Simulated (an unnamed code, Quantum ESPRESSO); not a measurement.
# SrC2 (I4/mmm): Raman and infrared activity, part 3 of 3

Wanted: vibrational spectra of SrC2 (I4/mmm) from linear and non-linear response.

Quantum ESPRESSO 8.0 development, patched; DFT LDA, scalar-relativistic, plane waves, PseudoDojo norm-conserving pseudopotentials.

So far, highest mode moved by the LO-TO term (cm⁻¹): step 10 (modes along a direction of q (1 0 0)) 354; step 11 (q direction 0×0×1) 344. The relaxed cell has a = 3.987, c = 6.677 Å (conventional setting).

### 12. The LO-TO splitting (1 1 1)

Input file dynmat.in:

```
&input
   fildyn = 'g.dyn'
   asr = 'crystal'
   fileig = 'dynmat.eig'
   q(1) = 1.0
   q(2) = 1.0
   q(3) = 1.0
/
```

Command:

```sh
dynmat.x -in dynmat.in > dynmat.out
```

The program printed:

```text
[banners, grids, parts of the stress and lines that vanish by symmetry left out]
[banner, memory and clock lines left out]
Program DYNMAT v.8.0dev

     Reading Dynamical Matrix from file g.dyn
     ...Force constants read
     ...epsilon and Z* read
     ...Raman cross sections read
     Acoustic Sum Rule: || Z*(ASR) - Z*(orig)|| =    2.480949E-04
     Acoustic Sum Rule: ||dyn(ASR) - dyn(orig)||=    2.352642E-06

     Polarizability (A^3 units)
     multiply by 0.515091 for Clausius-Mossotti correction (not under assume_isolated = 'mt')
        10.842499    0.000000    0.000000
         0.000000   10.842499    0.000000
         0.000000    0.000000   14.092369

     IR activities are in (D/A)^2/amu units
     Raman activities are in A^4/amu units
     multiply Raman by 0.070394 for Clausius-Mossotti correction (not under assume_isolated = 'mt')

# mode   [cm-1]    [THz]      IR          Raman   depol.fact
    1     -0.00   -0.0000    0.0000         0.0000    0.7349
    2     -0.00   -0.0000    0.0000         0.0000    0.4797
[...]
8    349.44   10.4759    6.5951         0.0000    0.7424
    9   1886.15   56.5454    0.0000      2523.6291    0.1329

[end of the log left out, with the tail of the file of modes that dynmat.x writes under the same name]
```

Read from the output:

| Quantity | Value |
| --- | --- |
| highest mode moved by the LO-TO term | 349.4 cm⁻¹ |

Zone-centre frequencies as printed; negative means imaginary. Modes:

```csv
mode,frequency (cm⁻¹)
1,0
2,0
3,0
4,208.5
5,240.2
6,245.4
7,245.4
8,349.4
9,1886
```

The field moves 2 modes; the highest of them now lies at 349 cm⁻¹, where the highest that moved away lay at 256.

### 13. The same in the unnamed code

A second program on the same cell, potentials, cutoff and meshes tests the implementation of the phonon response, not its convergence. Its field response is summed in its own way. Its k mesh is centred on Γ.

This step: DFT LDA, scalar-relativistic, plane waves, PseudoDojo norm-conserving pseudopotentials (unnamed code).

Input file input.yaml:

```yaml
crystal:
  lattice:
    - [-1.993373972, 1.993373972, 3.338583555]
    - [1.993373972, -1.993373972, 3.338583555]
    - [1.993373972, 1.993373972, -3.338583555]
  atoms:
    - { symbol: Sr, position: [0.0, 0.0, 0.0] }
    - { symbol: C, position: [0.4061134606, 0.4061134606, 0.0] }
    - { symbol: C, position: [0.5938865394, 0.5938865394, 0.0] }
kpoints:
  mp_grid: { grid: [8, 8, 8] }
hamiltonian:
  xc: lda
  pseudopotentials: { kind: nc, accuracy: standard }
scf:
  occupations: { method: fixed }
output:
  eigenvalues: true
basis:
  ecutwfc: 1006.821
phonons:
  method: dfpt
  dielectric: true
  rigid_motions: translations
  raman: true
```

Command:

```sh
dft run input.yaml --threads 8 --pin off --max-ram 16384MiB --backend cpu --events-out ev --progress --plain --runs-dir out
```

The program printed:

```text
Warning: basis.ecutwfc = 1006.821 eV is below the records' recommended 1115.666836 eV, and the density's cutoff is lower with it unless basis.ecutrho_ratio is high enough to keep the records' density cutoff: compare with a run at a higher cutoff
Engine: dft, aarch64-unknown-linux-gnu
Pseudopotentials: kind: nc
Pseudopotential: Sr, nc, valence charge 10, recommended cutoff 925.187132 eV (normal), Sr.nc.paw (PseudoDojo's, or run here from an input of PseudoDojo's; its table is named by hamiltonian.pseudopotentials.accuracy)
Pseudopotential: C, nc, valence charge 4, recommended cutoff 1115.666836 eV (normal), C.nc.paw (PseudoDojo's, or run here from an input of PseudoDojo's; its table is named by hamiltonian.pseudopotentials.accuracy)
Functional definition: SPW92
  exchange = slater_x
  correlation = pw_c
Crystal: 3 atoms, lattice volume = 53.064 Å³
Basis set: ecut = 1006.821 eV, 3889 PW (Γ), exchange–correlation on 96×96×96 points (8 copies of the dense FFT grid, shifted against one another)
Bands: 13, of which v1, the nominal top of the filled ones, is band 9 counted from 1 (8 counted from 0)
Symmetry: 16 space group operations
k-points: 150 of 512 (irreducible under 2 space group operations, time reversal used)
Non-local potential: Sr, projectors of the file, l = 0: 2, l = 1: 2, l = 2: 2
Non-local potential: C, projectors of the file, l = 0: 2, l = 1: 2
Initial density: superposition of atomic densities (chi_scale 0.1, normalization cell, long waves kept (reshape's long-wave potential 0.00 eV rms))
Initial wavefunctions: pseudopotential atomic-orbital guess
Functional: x = slater, c = lda
SCF iter   1: F=—  HF=-1261.743181 eV  |F-HF|=—  |Δ(HF+E_count)|=         —  Δρ=8.35e-2  dr2=3.33e0  ethr=3.10e-3  ⟨swp⟩=5.0  Hψ=11677  notcnv=0  defer=235
preconditioner: auto → none  [insulator: Δε(μ)=2.470 eV  Ē_g=14.407 eV  n_scr=14 (ndim 8)  ℏωp=20.4 eV  f_vac=0.000  ε∞_Penn≈3.0]
SCF iter   2: F=—  HF=-1260.579766 eV  |F-HF|=—  |Δ(HF+E_count)|=    1.16e0  Δρ=2.99e-2  dr2=2.97e-1  ethr=3.10e-3  ⟨swp⟩=3.3  Hψ=5065  notcnv=0  defer=260
SCF iter   3: F=—  HF=-1260.483568 eV  |F-HF|=—  |Δ(HF+E_count)|=   9.62e-2  Δρ=1.30e-2  dr2=4.51e-2  ethr=1.65e-3  ⟨swp⟩=2.9  Hψ=3188  notcnv=0  defer=284
SCF iter   4: F=—  HF=-1260.470851 eV  |F-HF|=—  |Δ(HF+E_count)|=   1.27e-2  Δρ=1.83e-3  dr2=7.24e-4  ethr=2.51e-4  ⟨swp⟩=2.0  Hψ=3018  notcnv=0  defer=298
SCF iter   5: F=—  HF=-1260.470819 eV  |F-HF|=—  |Δ(HF+E_count)|=   3.17e-5  Δρ=2.14e-4  dr2=1.42e-5  ethr=4.02e-6  ⟨swp⟩=2.3  Hψ=3678  notcnv=0  defer=298
SCF iter   6: F=—  HF=-1260.470822 eV  |F-HF|=—  |Δ(HF+E_count)|=   3.29e-6  Δρ=2.88e-5  dr2=2.28e-7  ethr=7.89e-8  ⟨swp⟩=2.0  Hψ=2752  notcnv=0  defer=290
SCF iter   7: F=—  HF=-1260.470862 eV  |F-HF|=—  |Δ(HF+E_count)|=   3.92e-5  Δρ=6.37e-6  dr2=9.57e-9  ethr=1.26e-9  ⟨swp⟩=2.2  Hψ=3253  notcnv=0  defer=142
SCF iter   8: F=—  HF=-1260.470862 eV  |F-HF|=—  |Δ(HF+E_count)|=   1.51e-9  Δρ=1.16e-6  dr2=4.39e-10  ethr=5.32e-11  ⟨swp⟩=2.3  Hψ=3262  notcnv=0  defer=141
SCF iter   9: F=-1260.470862 eV  HF=-1260.470862 eV  |F-HF|=5.91e-12  |Δ(HF+E_count)|=  1.77e-10  Δρ=1.39e-7  dr2=8.90e-12  ethr=1.00e-12  ⟨swp⟩=12.7  Hψ=16802  notcnv=0
SCF 1 converged in 9 iterations: F = -1260.470862 eV  dr2 = 8.90e-12
NSCF: frozen V_eff on 2 k-points
DFPT response loops at Γ: preconditioner auto → none (the input reference at scf.mixing.eps_inf says where Resta's filter doesn't serve); β = 0.50; Broyden in place of MSR1
── the response to a field inside a basis, on 10×10×12 k-points: an SCF that follows is theirs, and a resumed run solves both again ──
Bands: 10, of which v1, the nominal top of the filled ones, is band 9 counted from 1 (8 counted from 0)
k-points: 330 of 1200 (irreducible under 4 space group operations)
Initial density: handed on by an earlier stage of this run
Initial wavefunctions: pseudopotential atomic-orbital guess (no wavefunctions were taken with the density)
Eigensolver: Dense (330 Hₖ)
SCF iter   1: F=—  HF=-1260.471057 eV  |F-HF|=—  |Δ(HF+E_count)|=         —  Δρ=1.88e-4  dr2=1.72e-6  ethr=1.00e-1
preconditioner: auto → none  [insulator: Δε(μ)=1.352 eV  Ē_g=11.546 eV  n_scr=14 (ndim 8)  ℏωp=20.4 eV  f_vac=0.000  ε∞_Penn≈4.1]
SCF iter   2: F=—  HF=-1260.471058 eV  |F-HF|=—  |Δ(HF+E_count)|=   1.16e-6  Δρ=9.41e-5  dr2=4.05e-7  ethr=9.54e-9
SCF iter   3: F=—  HF=-1260.471058 eV  |F-HF|=—  |Δ(HF+E_count)|=   4.50e-7  Δρ=1.68e-5  dr2=1.06e-7  ethr=2.25e-9
SCF iter   4: F=—  HF=-1260.471058 eV  |F-HF|=—  |Δ(HF+E_count)|=   2.40e-8  Δρ=1.27e-6  dr2=2.12e-10  ethr=5.87e-10
SCF iter   5: F=-1260.471058 eV  HF=-1260.471058 eV  |F-HF|=4.55e-13  |Δ(HF+E_count)|=  3.64e-12  Δρ=1.24e-7  dr2=2.86e-12  ethr=1.18e-12
SCF 1 converged in 5 iterations: F = -1260.471058 eV  dr2 = 2.86e-12
DFPT response loops at Γ: mixed as the last ones told, above
DFPT response loops at Γ: mixed as the last ones told, above
SCF converged after 9 iterations
Free energy (F): -1260.470862 eV
Harris-Foulkes:  -1260.470862 eV  (|F-HF|=5.91e-12)
Internal energy: -1260.470862 eV  (E = F + TS)
E sigma→0 (E₀):  -1260.470862 eV
Fermi energy:    5.235378 eV
--- Per-component energies (eV) ---
  E_band       = -100.625964
  E_kinetic    = 468.694144
  E_local      = -816.253055  (includes V_loc(G=0)·N_el)
  E_nonlocal   = 129.147399
  E_hartree    = 205.464968
  E_xc         = -340.917799
  E_vxc        = -293.144420  (∫ρ·V_xc dr)
  E_ewald      = -906.606518
  E_smearing   = -0.000000  (= −TS)
  E_closure    = 0.000000  (closes the sum)
  Σ components = -1260.470862   (vs F -1260.470862, Δ=0.00e0)
--- Band table (eV; the first three rows and the last of 150) ---
  k-point 0: bands = [... 5 lower, 2.8315, 3.0272, 4.3097, 4.3097, 8.5305, 8.5305, 9.6431, 10.7902]
  k-point 1: bands = [... 5 lower, 2.7545, 2.8903, 4.0135, 4.2104, 8.0984, 9.1641, 10.2541, 11.2988]
  k-point 2: bands = [... 5 lower, 2.5971, 2.6737, 3.9795, 4.0630, 7.3021, 10.6905, 11.7871, 11.9973]
  k-point 149: bands = [... 5 lower, 1.5871, 3.9288, 3.9288, 5.1942, 8.3416, 11.4825, 12.0870, 12.0870]
--- Phonons (Γ-DFPT): 4 representative perturbations + reference, on 150 of 512 k-points (Σ response iterations 12) ---
  k mesh reduced under 2 symmetry operations, with k and −k counted as one. Each operation leaves every solved perturbation unchanged. A smaller set is not considered because the run solves the response to a homogeneous field
  ASR residual: 3.081e-4 → 0.000e0 eV/Å²; symmetrization residual: 6.618e-7 eV/Å²
  ASR residual per site (eV/Å²): 3.08e-4 6.90e-5 6.90e-5
  Γ frequencies (cm⁻¹): 0.00 0.00 0.00 208.51 208.51 245.42 245.42 255.78 1886.15
  ε∞ (high-frequency dielectric tensor):
        3.567530    -0.000000     0.000000
       -0.000000     3.567530    -0.000000
        0.000000    -0.000000     4.336690
  ε⁰ (static dielectric tensor: ions relaxed, cell fixed):
       10.296114    -0.000000     0.000000
       -0.000000    10.296114    -0.000000
        0.000000    -0.000000     7.828897
  ε⁰ − ε∞ (ionic part):
        6.728583    -0.000000     0.000000
       -0.000000     6.728583    -0.000000
        0.000000    -0.000000     3.492207
  softest optical mode at Γ: 208.51 cm⁻¹; the repairs (sum rule, projections) moved no ω² at Γ by more than (1.30 cm⁻¹)²
  Born effective charges Z* (e; rows j = field, columns β = displacement):
    site 0:
         2.43882   -0.00000    0.00000
        -0.00000    2.43882   -0.00000
         0.00000   -0.00000    2.15522
    site 1:
        -1.21941    0.00000   -0.00000
         0.00000   -1.21941    0.00000
        -0.00000    0.00000   -1.07761
    site 2:
        -1.21941   -0.00000   -0.00000
         0.00000   -1.21941    0.00000
        -0.00000    0.00000   -1.07761
  Z* charge neutrality: 5.734e-4 e pre-enforcement
  solved inside a basis spanned on kpoints, on 10×10×12 k-points: ε∞ is read to err by 1.1e-2, Z* by 1.1e-2 e (field_mesh: kpoints solves on kpoints); Z* is corrected for what the basis lacks
  Raman tensors (in the event stream and the table raman_tensors.tsv): an entry may err by 1.4e-2 Å², one of the second-order susceptibility by 2.1e-19 pm/V (basis, points and sum rule); their sum over the sites missed zero by 3.553e-15 Å² ahead of its enforcement
  optical modes at Γ without the LO–TO term, one row a degenerate level:
      ω (cm⁻¹)  modes    IR ((D/Å)²/amu)  static Raman (Å⁴/amu)  depolarisation
        208.51      2            14.5568                 0.0000               —
        245.42      2             0.0000                43.2931           0.750
        255.78      1             5.6841                 0.0000               —
       1886.15      1             0.0000              2529.2251           0.133
  optical modes at Γ + LO–TO along q̂ = [1.0000, 0.0000, 0.0000]:
      ω (cm⁻¹)  modes    IR ((D/Å)²/amu)  static Raman (Å⁴/amu)  depolarisation
        208.51      1             7.2784                 0.0000               —
        245.42      2             0.0000                43.2931           0.750
        255.78      1             5.6841                 0.0000               —
        354.23      1             7.2784                 0.0000               —
       1886.15      1             0.0000              2529.2251           0.133
  optical modes at Γ + LO–TO along q̂ = [0.0000, 1.0000, 0.0000]:
      ω (cm⁻¹)  modes    IR ((D/Å)²/amu)  static Raman (Å⁴/amu)  depolarisation
        208.51      1             7.2784                 0.0000               —
        245.42      2             0.0000                43.2931           0.750
        255.78      1             5.6841                 0.0000               —
        354.23      1             7.2784                 0.0000               —
       1886.15      1             0.0000              2529.2251           0.133
  optical modes at Γ + LO–TO along q̂ = [0.0000, 0.0000, 1.0000]:
      ω (cm⁻¹)  modes    IR ((D/Å)²/amu)  static Raman (Å⁴/amu)  depolarisation
        208.51      2            14.5568                 0.0000               —
        245.42      2             0.0000                43.2931           0.750
        343.66      1             5.6841                 0.0000               —
       1886.15      1             0.0000              2529.2251           0.133
```

Run time: 3.5 min. Hardware: 8 threads; peak memory 2.6 GiB.

This step gave:

```yaml
sum_rule_residual_before_enforcement: 3.08e-4 eV/Å²
miss_of_the_charge_sum_rule: 5.73e-4 e
estimated_error_of_the_dielectric_tensor: 0.01117
estimated_error_of_the_born_charges: 0.01079 e
highest_mode_moved_by_the_lo_to_term: 354.2 cm⁻¹
```

Transverse modes. Infrared lines, with heights relative to the strongest:

```csv
position (cm⁻¹),label,"IR intensity ((D/Å)²/amu), degenerate modes summed, relative"
208,Eu,100
245,Eg,0.0
256,A2u,39
1886,A1g,0.0
```

Activity x (w_L - w)^4 (n + 1)/w, 532 nm, 300 K. Lines of the Raman spectrum (strongest = 100):

```csv
position (cm⁻¹),label,"Stokes intensity, strongest 100"
208,Eu,0.0
245,Eg,28
256,A2u,0.0
1886,A1g,100
```

### 14. The two compared: QE PseudoDojo and the unnamed code, PseudoDojo

Worked out from the results:

* root-mean-square difference: 0.02 cm⁻¹
* largest difference: 0.03 cm⁻¹

Frequencies side by side, by row:

```csv
q (reciprocal lattice),mode,QE PseudoDojo (cm⁻¹),"unnamed code, PseudoDojo (cm⁻¹)"
0 0 0,1,0,0
0 0 0,2,0,0
0 0 0,3,0,0
0 0 0,4,208.5,208.5
0 0 0,5,208.5,208.5
0 0 0,6,245.4,245.4
0 0 0,7,245.4,245.4
0 0 0,8,255.8,255.8
0 0 0,9,1886,1886
```

The two runs side by side. Further quantities:

```csv
quantity,QE PseudoDojo,"unnamed code, PseudoDojo"
mean ε∞,3.824,3.824
"largest Born charge in size (e; the first before, the second after the charge sum rule)",2.344,2.344
summed IR intensity ((D/Å)²/amu),20.24,20.24
summed Raman activity (Å⁴/amu),2567,2572
```

At the zone centre the largest difference (acoustic modes at Γ apart) is 0.002 % of the highest mode.

### 15. Results

| Property | Result |
| --- | --- |
| space group after relaxation | I4/mmm |
| volume per atom | 17.7 Å³ |
| gap on the k-mesh | 1.24 eV |
| highest optical zone-centre mode (no LO-TO term) | 1886 cm⁻¹ |
| lowest optical zone-centre mode | 208.5 cm⁻¹ |
| highest mode moved by the LO-TO term | 354.2 cm⁻¹ |
| mean high-frequency dielectric constant | 3.82 |
| largest Born charge in size (third of the trace) | 2.34 e |
| mean static dielectric constant | 9.47 |
| imaginary optical modes at the zone centre (no q mesh in this session) | none |
| largest difference from the unnamed code, PseudoDojo | 0.03 cm⁻¹ |

What this shows: The largest Raman activity of SrC2 (I4/mmm) lies at 1886 cm⁻¹ and the strongest infrared line at 209 cm⁻¹ (transverse modes). At the LDA level the optical modes of SrC2 (I4/mmm) at the zone centre (no LO-TO term) run from 209 to 1886 cm⁻¹. Along the directions run, the highest mode that the macroscopic field moves lies at 354 cm⁻¹. Lattice motion raises the mean dielectric constant from 3.824 to 9.474. The Raman intensities rest on static tensors of the transverse modes; green light lies near or above this gap, where resonance changes them. Of the 6 optical modes, 3 are infrared active alone and 3 are Raman active alone; inversion symmetry keeps the two sets apart. QE PseudoDojo and the unnamed code, PseudoDojo agree to 0.03 cm⁻¹ (0.002 % of the highest mode compared) on all solved modes but the acoustic ones at Γ, without the LO-TO term. These are harmonic frequencies at zero temperature: anharmonic shifts and linewidths and thermal expansion are left out. The relaxation ran at 74 Ry, under the 82 Ry recommended for these files; the stress of so short a basis can leave the cell about one per cent too small. The unnamed code warns that the cutoff lies 10 % under the one recommended for these files; agreement at one cutoff is not convergence. The build is a development version in which the Raman tensors of release 7.5 are mended; dynmat.x leaves out the electro-optic term of LO lines.

[Host names and launcher messages were left out of these logs when they were recorded.]

[Logs are printed without paths, hosts, clocks, repeated set-up lines and the standing remarks that a program may print on its own settings, such as how far it seeks lower states.]

[Hosts, paths, dates, database ids (printed as entryN), source tags and the programs' standing remarks are cut or masked in the printed files.]
